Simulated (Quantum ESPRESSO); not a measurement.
# NiS: which magnetic order is lowest, part 2 of 3

Aim: find out which collinear order of NiS costs least.

Quantum ESPRESSO 7.5; LDA with U = 6 eV on Ni d (ortho-atomic projectors); plane waves with GBRV 1.5 LDA potentials, no spin-orbit coupling.

So far: Starting point; Start 1: ferro ++.

## Step 3: Run 2, typed as antiferro +−

pw.in

```
&CONTROL
  calculation = 'scf'
  prefix = 'pwscf'
  outdir = './tmp'
  pseudo_dir = './pseudo'
  disk_io = 'nowf'
/
&SYSTEM
  ibrav = 0
  celldm(1) = 8
  nat = 4
  ntyp = 3
  ecutwfc = 40
  ecutrho = 280
  nbnd = 33
  occupations = 'smearing'
  smearing = 'fd'
  degauss = 0.00367493
  nspin = 2
  starting_magnetization(1) = 0.1111
  starting_magnetization(2) = -0.1111
  starting_magnetization(3) = 0
/
&ELECTRONS
  conv_thr = 8d-09
  electron_maxstep = 150
  mixing_beta = 0.3
/
ATOMIC_SPECIES
Ni1    58.6934 ni_lda_v1.4.uspp.F.UPF
Ni2    58.6934 ni_lda_v1.4.uspp.F.UPF
S      32.0600 s_lda_v1.4.uspp.F.UPF
CELL_PARAMETERS alat
   0.8139050418763    0.0000000000000    0.0000000000000
  -0.4069525209382    0.7048624425379    0.0000000000000
   0.0000000000000    0.0000000000000    1.2767462129503
ATOMIC_POSITIONS crystal
Ni1     0.0000000000    0.0000000000    0.0000000000
Ni2     0.0000000000    0.0000000000    0.5000000000
S       0.3333333333    0.6666666667    0.2750000000
S       0.6666666667    0.3333333333    0.7750000000
K_POINTS automatic
8 8 4 0 0 0
HUBBARD {ortho-atomic}
U Ni1-3d 6.0000
U Ni2-3d 6.0000
```

Run with:

```bash
$ OMP_NUM_THREADS=1 mpirun -n 2 pw.x -nk 2 -in pw.in > pw.out
```

Output:

```text
[banner, memory and clock lines left out]
Program PWSCF v.7.5 starts

     Message from routine setup:
     using ibrav=0 with symmetry is DISCOURAGED, use correct ibrav instead

     bravais-lattice index     =            0
     lattice parameter (alat)  =       8.0000  a.u.
     unit-cell volume          =     375.0185 (a.u.)^3
     number of atoms/cell      =            4
     number of atomic types    =            3
     number of electrons       =        48.00
     number of Kohn-Sham states=           33
     kinetic-energy cutoff     =      40.0000  Ry
     charge density cutoff     =     280.0000  Ry
     scf convergence threshold =      8.0E-09
     mixing beta               =       0.3000
     number of iterations used =            8  plain     mixing
     Exchange-correlation=  SLA  PZ   NOGX NOGC
                           (   1   1   0   0   0   0   0)
     Hubbard projectors: ortho-atomic
     Hubbard parameters of DFT+U (Dudarev formulation) in eV:
     U(Ni1-3d) =  6.0000
     U(Ni2-3d) =  6.0000

     Internal variables: lda_plus_u =T, lda_plus_u_kind = 0

     Internal variables: orbital_resolved =F, hub_pot_fix =F, apply_U = F

     celldm(1)=   8.000000  celldm(2)=   0.000000  celldm(3)=   0.000000
     celldm(4)=   0.000000  celldm(5)=   0.000000  celldm(6)=   0.000000

     crystal axes: (cart. coord. in units of alat)
               a(1) = (   0.813905   0.000000   0.000000 )
               a(2) = (  -0.406953   0.704862   0.000000 )
               a(3) = (   0.000000   0.000000   1.276746 )

     reciprocal axes: (cart. coord. in units 2 pi/alat)
               b(1) = (  1.228645  0.709358 -0.000000 )
               b(2) = (  0.000000  1.418717  0.000000 )
               b(3) = (  0.000000 -0.000000  0.783241 )

     PseudoPot. # 1 for Ni read from file:
     ni_lda_v1.4.uspp.F.UPF
     Pseudo is Ultrasoft + core correction, Zval = 18.0

     PseudoPot. # 2 for Ni read from file:
     ni_lda_v1.4.uspp.F.UPF
     Pseudo is Ultrasoft + core correction, Zval = 18.0

     PseudoPot. # 3 for S  read from file:
     s_lda_v1.4.uspp.F.UPF
     Pseudo is Ultrasoft + core correction, Zval =  6.0

     atomic species   valence    mass     pseudopotential
     Ni1              18.00    58.69340     Ni( 1.00)
     Ni2              18.00    58.69340     Ni( 1.00)
     S                 6.00    32.06000     S ( 1.00)

     Starting magnetic structure
     atomic species   magnetization
     Ni1             0.111
     Ni2            -0.111
     S               0.000

      6 Sym. Ops. (no inversion) found

   Cartesian axes

     site n.     atom                  positions (alat units)
         1        Ni1    tau(   1) = (   0.0000000   0.0000000   0.0000000  )
         2        Ni2    tau(   2) = (   0.0000000   0.0000000   0.6383731  )
         3        S      tau(   3) = (  -0.0000000   0.4699083   0.3511052  )
         4        S      tau(   4) = (   0.4069525   0.2349541   0.9894783  )

     number of k points=    35  Fermi-Dirac smearing, width (Ry)=  0.0037
                       cart. coord. in units 2pi/alat
        k(    1) = (   0.0000000   0.0000000   0.0000000), wk =   0.0039062
        k(    2) = (   0.0000000   0.0000000   0.1958103), wk =   0.0078125
        k(    3) = (   0.0000000   0.0000000  -0.3916205), wk =   0.0039062
        k(    4) = (   0.0000000   0.1773396   0.0000000), wk =   0.0234375
        k(    5) = (   0.0000000   0.1773396   0.1958103), wk =   0.0234375
        [... 30 further k-points ...]

     Dense  grid:    29677 G-vectors     FFT dimensions: (  36,  36,  60)

     Smooth grid:    12803 G-vectors     FFT dimensions: (  27,  27,  45)

     Check: negative core charge=   -0.000009
     Generating pointlists ...
     new r_m :   0.2272 (alat units)  1.8175 (a.u.) for type    1
     new r_m :   0.2272 (alat units)  1.8175 (a.u.) for type    2
     new r_m :   0.2272 (alat units)  1.8175 (a.u.) for type    3

     Initial potential from superposition of free atoms

     starting charge      43.9999, renormalised to      48.0000

     STARTING HUBBARD OCCUPATIONS:

     =================== HUBBARD OCCUPATIONS ===================
     ------------------------ ATOM    1 ------------------------
     Tr[ns(  1)] (up, down, total) =   5.00000  3.00000  8.00000
     Atomic magnetic moment for atom   1 =   2.00000
     [... lines left out ...]
     ------------------------ ATOM    2 ------------------------
     Tr[ns(  2)] (up, down, total) =   3.00000  5.00000  8.00000
     Atomic magnetic moment for atom   2 =  -2.00000
     [... lines left out ...]
     Number of occupied Hubbard levels =   16.0000

     Atomic wfc used for Hubbard projectors are orthogonalized

     Starting wfcs are   34 randomized atomic wfcs

     Self-consistent Calculation

     iteration #  1     ecut=    40.00 Ry     beta= 0.30
     Davidson diagonalization with overlap
     ethr =  1.00E-02,  avg # of iterations =  6.5

     =================== HUBBARD OCCUPATIONS ===================
     ------------------------ ATOM    1 ------------------------
     Tr[ns(  1)] (up, down, total) =   1.44158  0.57834  2.01992
     Atomic magnetic moment for atom   1 =   0.86324
     [... lines left out ...]
     ------------------------ ATOM    2 ------------------------
     Tr[ns(  2)] (up, down, total) =   0.57731  1.44305  2.02036
     Atomic magnetic moment for atom   2 =  -0.86574
     [... lines left out ...]
     Number of occupied Hubbard levels =    4.0403

     total energy              =    -706.43918285 Ry
     estimated scf accuracy    <      89.10754878 Ry

     total magnetization       =     0.00 Bohr mag/cell
     absolute magnetization    =     2.15 Bohr mag/cell

     iteration #  2     ecut=    40.00 Ry     beta= 0.30
     Davidson diagonalization with overlap
     ethr =  1.00E-02,  avg # of iterations =  3.1

     total energy              =    -732.02459842 Ry
     estimated scf accuracy    <      32.87542337 Ry

     total magnetization       =     0.00 Bohr mag/cell
     absolute magnetization    =     0.20 Bohr mag/cell

     [... further iterations left out ...]

     iteration # 21     ecut=    40.00 Ry     beta= 0.30
     Davidson diagonalization with overlap
     ethr =  1.15E-10,  avg # of iterations =  4.6

     total energy              =    -734.30518614 Ry
     estimated scf accuracy    <       0.00000004 Ry

     total magnetization       =     0.00 Bohr mag/cell
     absolute magnetization    =     2.95 Bohr mag/cell

     iteration # 22     ecut=    40.00 Ry     beta= 0.30
     Davidson diagonalization with overlap
     ethr =  7.64E-11,  avg # of iterations =  2.0

     Magnetic moment per site  (integrated on atomic sphere of radius R)
     atom   1 (R=0.227)  charge= 16.2684  magn=  1.2982
     atom   2 (R=0.227)  charge= 16.2685  magn= -1.2982
     atom   3 (R=0.227)  charge=  3.9265  magn= -0.0219
     atom   4 (R=0.227)  charge=  3.9265  magn=  0.0219

     End of self-consistent calculation

     =================== HUBBARD OCCUPATIONS ===================
     ------------------------ ATOM    1 ------------------------
     Tr[ns(  1)] (up, down, total) =   4.90868  3.60651  8.51520
     Atomic magnetic moment for atom   1 =   1.30217
     [... lines left out ...]
     ------------------------ ATOM    2 ------------------------
     Tr[ns(  2)] (up, down, total) =   3.60652  4.90868  8.51520
     Atomic magnetic moment for atom   2 =  -1.30216
     [... lines left out ...]
     Number of occupied Hubbard levels =   17.0304

     [... lines left out ...]
     the Fermi energy is    12.1820 ev

!    total energy              =    -734.30518615 Ry
     estimated scf accuracy    <          5.5E-09 Ry
     smearing contrib. (-TS)   =      -0.00000132 Ry
     internal energy E=F+TS    =    -734.30518484 Ry

     The total energy is F=E-TS. E is the sum of the following terms:
     one-electron contribution =    -524.06711571 Ry
     hartree contribution      =     285.69951845 Ry
     xc contribution           =     -87.18447622 Ry
     ewald contribution        =    -409.02215425 Ry
     Hubbard energy            =       0.26904290 Ry

     total magnetization       =     0.00 Bohr mag/cell
     absolute magnetization    =     2.95 Bohr mag/cell

     convergence has been achieved in  22 iterations
```

It took 74 s on 2 MPI ranks of Arm Neoverse V2, shared host; peak memory 0.31 GiB.

Spin moment in the atom's sphere by atom:

| atom | spin moment in the atom's sphere (μB) |
| --- | --- |
| Ni1 | 1.30 |
| Ni2 | -1.30 |
| S3 | -0.02 |
| S4 | 0.02 |

This step gave:

```
smearing term TS       : 1.79e-5 eV
magnetization          : 0 μB
absolute magnetization : 2.948 μB
final state            : antiferromagnetic
```

Spin density in the ac plane at fractional y = 0.000, with atoms of Ni within 0.2 Å of it.

Ten even steps from '_' (-3.9 e/Å³) to '@' (4.0 e/Å³), each cell a mean:
```
%%##++++==============++++##
++++++================++++++
============================
============================
============================
============================
============================
============================
============================
__::====================--..
__..====================--..
----======================--
============================
============================
============================
============================
============================
============================
++++++==================++++
****++++==============++++##
@@##++++==============++++%%
```
Columns run along a (3.4 Å), rows up along c (5.4 Å). Atoms in or near the plane, at fractional coordinates: Ni at (0.00, 0.00), Ni at (0.00, 0.50).

Valence density in the ac plane at fractional y = 0.000, with atoms of Ni within 0.2 Å of it. It is the smooth field of the valence electrons, not physical close to the nuclei.

Ten steps, logarithmic in the rise over the least value, from '0' (0 e/Å³) to '9' (39 e/Å³), each cell a mean:
```
98620000001369
76310000001246
32110000000123
11000111100001
00000111100000
00000011100000
11000000000001
43210000000123
86410000000247
99620000001379
99630000001379
87520000001258
54210000000124
21100011100011
00000111100000
00000011100000
00000000000000
22100000000012
65310000000135
98520000001368
99630000001379
```
Columns run along a (3.4 Å), rows up along c (5.4 Å). Atoms in or near the plane, at fractional coordinates: Ni at (0.00, 0.00), Ni at (0.00, 0.50).

## Step 4: Start 3: antiferro q=(0,1/2,0) +−−+

The cell is doubled to 8 atoms to hold this order. The wavevector q is in fractions of the reciprocal vectors of the crystal's primitive cell, as the cells of these inputs are built from it; moments change sign between cells as cos(2π q·R).

pw.in

```
&CONTROL
  calculation = 'scf'
  prefix = 'pwscf'
  outdir = './tmp'
  pseudo_dir = './pseudo'
  disk_io = 'nowf'
/
&SYSTEM
  ibrav = 0
  celldm(1) = 8
  nat = 8
  ntyp = 3
  ecutwfc = 40
  ecutrho = 280
  nbnd = 61
  occupations = 'smearing'
  smearing = 'fd'
  degauss = 0.00367493
  nspin = 2
  starting_magnetization(1) = 0.1111
  starting_magnetization(2) = -0.1111
  starting_magnetization(3) = 0
/
&ELECTRONS
  conv_thr = 1.6d-08
  electron_maxstep = 150
  mixing_beta = 0.3
/
ATOMIC_SPECIES
Ni1    58.6934 ni_lda_v1.4.uspp.F.UPF
Ni2    58.6934 ni_lda_v1.4.uspp.F.UPF
S      32.0600 s_lda_v1.4.uspp.F.UPF
CELL_PARAMETERS alat
   0.8139050418763    0.0000000000000    0.0000000000000
  -0.8139050418763    1.4097248850759    0.0000000000000
   0.0000000000000    0.0000000000000    1.2767462129503
ATOMIC_POSITIONS crystal
Ni1     0.0000000000    0.0000000000    0.0000000000
Ni2     0.0000000000    0.5000000000    0.0000000000
Ni2     0.0000000000    0.0000000000    0.5000000000
Ni1     0.0000000000    0.5000000000    0.5000000000
S       0.3333333333    0.3333333334    0.2750000000
S       0.3333333333    0.8333333333    0.2750000000
S       0.6666666667    0.1666666666    0.7750000000
S       0.6666666667    0.6666666666    0.7750000000
K_POINTS automatic
8 4 4 0 0 0
HUBBARD {ortho-atomic}
U Ni1-3d 6.0000
U Ni2-3d 6.0000
```

Output:

```text
     [... lines left out ...]
Program PWSCF v.7.5 starts
     [... lines left out ...]
     number of atoms/cell      =            8
     [... lines left out ...]
     number of electrons       =        96.00
     number of Kohn-Sham states=           61
     kinetic-energy cutoff     =      40.0000  Ry
     charge density cutoff     =     280.0000  Ry
     scf convergence threshold =      1.6E-08
     [... lines left out ...]
      4 Sym. Ops. (no inversion) found ( 2 have fractional translation)
     [... lines left out ...]
     number of k points=    39  Fermi-Dirac smearing, width (Ry)=  0.0037
     [... lines left out ...]
     iteration # 23     ecut=    40.00 Ry     beta= 0.30
     [... lines left out ...]
     Magnetic moment per site  (integrated on atomic sphere of radius R)
     atom   1 (R=0.227)  charge= 16.2506  magn=  1.3775
     atom   2 (R=0.227)  charge= 16.2506  magn= -1.3775
     atom   3 (R=0.227)  charge= 16.2506  magn= -1.3775
     atom   4 (R=0.227)  charge= 16.2506  magn=  1.3775
     atom   5 (R=0.227)  charge=  3.9345  magn=  0.0024
     atom   6 (R=0.227)  charge=  3.9345  magn= -0.0024
     atom   7 (R=0.227)  charge=  3.9345  magn=  0.0024
     atom   8 (R=0.227)  charge=  3.9345  magn= -0.0024
     [... lines left out ...]
     Tr[ns(  1)] (up, down, total) =   4.91975  3.55666  8.47641
     [... lines left out ...]
     Tr[ns(  2)] (up, down, total) =   3.55663  4.91977  8.47640
     [... lines left out ...]
     Tr[ns(  3)] (up, down, total) =   3.55663  4.91977  8.47640
     [... lines left out ...]
     Tr[ns(  4)] (up, down, total) =   4.91975  3.55666  8.47641
     [... lines left out ...]
     the Fermi energy is    12.0485 ev
!    total energy              =   -1468.57519857 Ry
     estimated scf accuracy    <          9.7E-09 Ry
     smearing contrib. (-TS)   =      -0.00001484 Ry
     [... lines left out ...]
     total magnetization       =    -0.00 Bohr mag/cell
     absolute magnetization    =     6.10 Bohr mag/cell
     convergence has been achieved in  23 iterations
```

Wall time 6.4 min (2 MPI ranks); peak memory 0.68 GiB.

Spin moment in the atom's sphere by atom:

| atom | spin moment in the atom's sphere (μB) |
| --- | --- |
| Ni1 | 1.38 |
| Ni2 | -1.38 |
| Ni3 | -1.38 |
| Ni4 | 1.38 |
| S5 | 0.00 |
| S6 | 0.00 |
| S7 | 0.00 |
| S8 | 0.00 |

This step gave:

```
smearing term TS       : 2.02e-4 eV
magnetization          : 0 μB
absolute magnetization : 6.102 μB
final state            : antiferromagnetic
```

## Step 5: Run 4 (antiferro q=(0,0,1/2) +−+−)

This order needs a doubled cell of 8 atoms.

pw.in

```
&CONTROL
  calculation = 'scf'
  prefix = 'pwscf'
  outdir = './tmp'
  pseudo_dir = './pseudo'
  disk_io = 'nowf'
/
&SYSTEM
  ibrav = 0
  celldm(1) = 8
  nat = 8
  ntyp = 3
  ecutwfc = 40
  ecutrho = 280
  nbnd = 61
  occupations = 'smearing'
  smearing = 'fd'
  degauss = 0.00367493
  nspin = 2
  starting_magnetization(1) = 0.1111
  starting_magnetization(2) = -0.1111
  starting_magnetization(3) = 0
/
&ELECTRONS
  conv_thr = 1.6d-08
  electron_maxstep = 150
  mixing_beta = 0.3
/
ATOMIC_SPECIES
Ni1    58.6934 ni_lda_v1.4.uspp.F.UPF
Ni2    58.6934 ni_lda_v1.4.uspp.F.UPF
S      32.0600 s_lda_v1.4.uspp.F.UPF
CELL_PARAMETERS alat
   0.8139050418763    0.0000000000000    0.0000000000000
  -0.4069525209382    0.7048624425379    0.0000000000000
   0.0000000000000    0.0000000000000    2.5534924259006
ATOMIC_POSITIONS crystal
Ni1     0.0000000000    0.0000000000    0.0000000000
Ni2     0.0000000000    0.0000000000    0.5000000000
Ni1     0.0000000000    0.0000000000    0.2500000000
Ni2     0.0000000000    0.0000000000    0.7500000000
S       0.3333333333    0.6666666667    0.1375000000
S       0.3333333333    0.6666666667    0.6375000000
S       0.6666666667    0.3333333333    0.3875000000
S       0.6666666667    0.3333333333    0.8875000000
K_POINTS automatic
8 8 2 0 0 0
HUBBARD {ortho-atomic}
U Ni1-3d 6.0000
U Ni2-3d 6.0000
```

Output:

```text
     [... lines left out ...]
Program PWSCF v.7.5 starts
     [... lines left out ...]
     number of atoms/cell      =            8
     [... lines left out ...]
     number of electrons       =        96.00
     number of Kohn-Sham states=           61
     kinetic-energy cutoff     =      40.0000  Ry
     charge density cutoff     =     280.0000  Ry
     scf convergence threshold =      1.6E-08
     [... lines left out ...]
      6 Sym. Ops. (no inversion) found
     [... lines left out ...]
     number of k points=    20  Fermi-Dirac smearing, width (Ry)=  0.0037
     [... lines left out ...]
     iteration # 28     ecut=    40.00 Ry     beta= 0.30
     [... lines left out ...]
     Magnetic moment per site  (integrated on atomic sphere of radius R)
     atom   1 (R=0.227)  charge= 16.2598  magn=  1.3484
     atom   2 (R=0.227)  charge= 16.2598  magn= -1.3485
     atom   3 (R=0.227)  charge= 16.2556  magn=  1.3655
     atom   4 (R=0.227)  charge= 16.2556  magn= -1.3655
     atom   5 (R=0.227)  charge=  3.9426  magn=  0.2226
     atom   6 (R=0.227)  charge=  3.9426  magn= -0.2226
     atom   7 (R=0.227)  charge=  3.9215  magn= -0.0276
     atom   8 (R=0.227)  charge=  3.9214  magn=  0.0276
     [... lines left out ...]
     Tr[ns(  1)] (up, down, total) =   4.91723  3.57784  8.49506
     [... lines left out ...]
     Tr[ns(  2)] (up, down, total) =   3.57782  4.91724  8.49506
     [... lines left out ...]
     Tr[ns(  3)] (up, down, total) =   4.91914  3.56752  8.48666
     [... lines left out ...]
     Tr[ns(  4)] (up, down, total) =   3.56755  4.91913  8.48668
     [... lines left out ...]
     the Fermi energy is    12.1142 ev
!    total energy              =   -1468.58156218 Ry
     estimated scf accuracy    <          5.2E-09 Ry
     smearing contrib. (-TS)   =      -0.00014652 Ry
     [... lines left out ...]
     total magnetization       =    -0.00 Bohr mag/cell
     absolute magnetization    =     6.46 Bohr mag/cell
     convergence has been achieved in  28 iterations
```

Run time: 3.8 min. Hardware: 2 MPI ranks; peak memory 0.54 GiB; 7.5 min of CPU time.

Read from the output:

```
smearing term TS       : 0.001993 eV
magnetization          : 0 μB
absolute magnetization : 6.459 μB
final state            : antiferromagnetic
largest moment         : 1.365 μB
```

## Step 6: Run 5, typed as no spin polarisation

pw.in

```
&CONTROL
  calculation = 'scf'
  prefix = 'pwscf'
  outdir = './tmp'
  pseudo_dir = './pseudo'
  disk_io = 'nowf'
/
&SYSTEM
  ibrav = 0
  celldm(1) = 8
  nat = 4
  ntyp = 2
  ecutwfc = 40
  ecutrho = 280
  nbnd = 33
  occupations = 'smearing'
  smearing = 'fd'
  degauss = 0.00367493
/
&ELECTRONS
  conv_thr = 8d-09
  electron_maxstep = 150
  mixing_beta = 0.3
/
ATOMIC_SPECIES
Ni     58.6934 ni_lda_v1.4.uspp.F.UPF
S      32.0600 s_lda_v1.4.uspp.F.UPF
CELL_PARAMETERS alat
   0.8139050418763    0.0000000000000    0.0000000000000
  -0.4069525209382    0.7048624425379    0.0000000000000
   0.0000000000000    0.0000000000000    1.2767462129503
ATOMIC_POSITIONS crystal
Ni      0.0000000000    0.0000000000    0.0000000000
Ni      0.0000000000    0.0000000000    0.5000000000
S       0.3333333333    0.6666666667    0.2750000000
S       0.6666666667    0.3333333333    0.7750000000
K_POINTS automatic
8 8 4 0 0 0
HUBBARD {ortho-atomic}
U Ni-3d 6.0000
```

Output:

```text
     [... lines left out ...]
Program PWSCF v.7.5 starts
     [... lines left out ...]
     number of atoms/cell      =            4
     [... lines left out ...]
     number of electrons       =        48.00
     number of Kohn-Sham states=           33
     kinetic-energy cutoff     =      40.0000  Ry
     charge density cutoff     =     280.0000  Ry
     scf convergence threshold =      8.0E-09
     [... lines left out ...]
     12 Sym. Ops. (no inversion) found ( 6 have fractional translation)
     [... lines left out ...]
     number of k points=    30  Fermi-Dirac smearing, width (Ry)=  0.0037
     [... lines left out ...]
     iteration # 21     ecut=    40.00 Ry     beta= 0.30
     [... lines left out ...]
     Tr[ns(  1)] =   8.80879
     [... lines left out ...]
     Tr[ns(  2)] =   8.80879
     [... lines left out ...]
     the Fermi energy is    11.7004 ev
!    total energy              =    -734.22386536 Ry
     estimated scf accuracy    <          8.0E-10 Ry
     smearing contrib. (-TS)   =      -0.00159793 Ry
     [... lines left out ...]
     convergence has been achieved in  21 iterations
```

Wall time 32 s (2 MPI ranks); peak memory 0.24 GiB; 64 s of CPU time.

Read from the output:

```
smearing term TS : 0.02174 eV
final state      : non-magnetic (no spin polarisation)
```

[end of part 2 of 3]

[Logs and program files are shortened in this print: banners, set-up blocks, solver, clock and traceback lines can be left out without a mark of their own.]

[Logs are printed without paths, hosts, clocks, repeated set-up lines and the standing remarks that a program may print on its own settings, such as how far it seeks lower states.]

[Hosts, paths, dates, database ids (printed as entryN), source tags and the programs' standing remarks are cut or masked in the printed files.]

[Where a cell is said to come from a database of computed structures, the database is the Materials Project.]
